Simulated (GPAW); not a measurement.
Computed Li K edges (GPAW, LDA (with +U on some cations), full core hole (charged cell), supercells with 5.5 to 6.3 Å between holes, Gaussian full width 0.9 eV up to 4 eV, rising linearly to 3.5 eV at 25 eV) of these absorbers are given in random order:
A. LiCuO2 (C2/m): 4 O at 2.11 Å and 2 O at 2.12 Å (distorted octahedral, site symmetry 2/m)
B. LiCuO2 (Pnnm): 2 O at 2.15 Å and 4 O at 2.22 Å (distorted octahedral, site symmetry 2/m)

Energy from 51.8 eV of photon energy (total-energy differences plus the lowest empty eigenvalue of the charged cell, nothing else added); mean of 1 over the first 20 eV. In the free atom LDA prices this hole about 1 eV below PBE, which is itself good to a few eV.

| E (eV) | spectrum 1 | spectrum 2 |
| --- | --- | --- |
| -2.0 | 0.00 | 0.00 |
| -1.0 | 0.00 | 0.00 |
| 0.0 | 0.01 | 0.09 |
| 1.0 | 0.10 | 0.18 |
| 2.0 | 0.01 | 0.01 |
| 3.0 | 0.00 | 0.00 |
| 4.0 | 0.00 | 0.01 |
| 5.0 | 0.19 | 0.29 |
| 6.0 | 2.47 | 1.66 |
| 7.0 | 4.09 | 1.88 |
| 8.0 | 2.13 | 3.29 |
| 9.0 | 1.47 | 3.40 |
| 10.0 | 1.76 | 2.05 |
| 11.0 | 1.45 | 1.68 |
| 12.0 | 0.94 | 0.99 |
| 13.0 | 0.87 | 0.80 |
| 14.0 | 0.95 | 0.80 |
| 15.0 | 0.94 | 0.72 |
| 16.0 | 0.79 | 0.68 |
| 17.0 | 0.62 | 0.55 |
| 18.0 | 0.46 | 0.38 |
| 19.0 | 0.36 | 0.32 |
| 20.0 | 0.32 | 0.33 |
| 21.0 | 0.30 | 0.36 |
| 22.0 | 0.29 | 0.39 |
| 23.0 | 0.31 | 0.39 |
| 24.0 | 0.34 | 0.40 |
| 25.0 | 0.35 | 0.41 |
| 26.0 | 0.36 | 0.40 |
| 27.0 | 0.40 | 0.40 |
| 28.0 | 0.45 | 0.40 |
| 29.0 | 0.51 | 0.42 |
| 30.0 | 0.54 | 0.44 |
| 31.0 | 0.56 | 0.44 |
| 32.0 | 0.56 | 0.43 |

Q: Which spectrum belongs to which crystal?

Spectrum 1 is B (rising edge 57.1 eV, maxima 6.3 eV (4.15) and 9.6 eV (1.78) above its zero). Spectrum 2 is A (rising edge 57.2 eV, maxima 0.7 eV (0.21), 6.5 eV (2.03) and 8.5 eV (3.88) above its zero). After the best relative shift (up to 4 eV allowed) the shapes differ by 37 % r.m.s. (of the curve's own r.m.s. level). Between 0 and 20 eV on the axis shown, they part most near 8.6 eV, where LiCuO2 (C2/m) is higher by 2.4. The rising edges coincide within 0.3 eV. The computed edges of the forms differ. How much of a difference is left by the finite cells wasn't tested for these crystals.

The hole lies in one spin channel, while the script sums the empty states of both and takes the lower zero; where the two channels are split, this blurs and shifts the curve. The starting moments shrank to 0.00 μB or less, so this is hardly a magnetic state. Lifetime broadening is put in by hand, and intensities beyond about 20 eV depend on it. Meshes are coarse enough for small ripples in LiCuO2 (C2/m) and LiCuO2 (Pnnm). All cells keep the holes under 6.5 Å apart, so shapes are probably not fully converged. The structures are entries of the Materials Project (computed), used as given.

Measured cost of this study's runs, whether or not they are used above (GPAW, LiCuO2, cutoff 500 eV), on shared hosts:

| run | level | atoms | k-mesh | spectrum's k-mesh | empty bands | core hole | hardware | wall time |
| --- | --- | --- | --- | --- | --- | --- | --- | --- |
| SCF | LDA, spin-polarised | 8 | 4×4×7 | – | – | – | 4 MPI ranks of Intel Xeon Platinum 8488C (Sapphire Rapids) | 35 s |
| SCF | LDA, spin-polarised | 16 | 3×3×3 | – | – | – | 4 MPI ranks of Intel Xeon Platinum 8488C (Sapphire Rapids) | 76 s |
| core-level spectrum | LDA, spin-polarised | 16 | 3×3×3 | 4×4×4 | 93 | FCH | 4 MPI ranks of Intel Xeon Platinum 8488C (Sapphire Rapids) | 3.4 min |
| SCF | LDA+U, spin-polarised | 8 | 3×7×7 | – | – | – | 4 MPI ranks of Arm Neoverse V2 | 56 s |
| SCF | LDA+U, spin-polarised | 24 | 2×2×2 | – | – | – | 4 MPI ranks of Arm Neoverse V2 | 85 s |
| core-level spectrum | LDA+U, spin-polarised | 24 | 2×2×2 | 3×3×3 | 135 | FCH | 4 MPI ranks of Arm Neoverse V2 | 6.3 min |

[Hosts, paths, dates, database ids (printed as entryN), source tags and the programs' standing remarks are cut or masked in the printed files.]
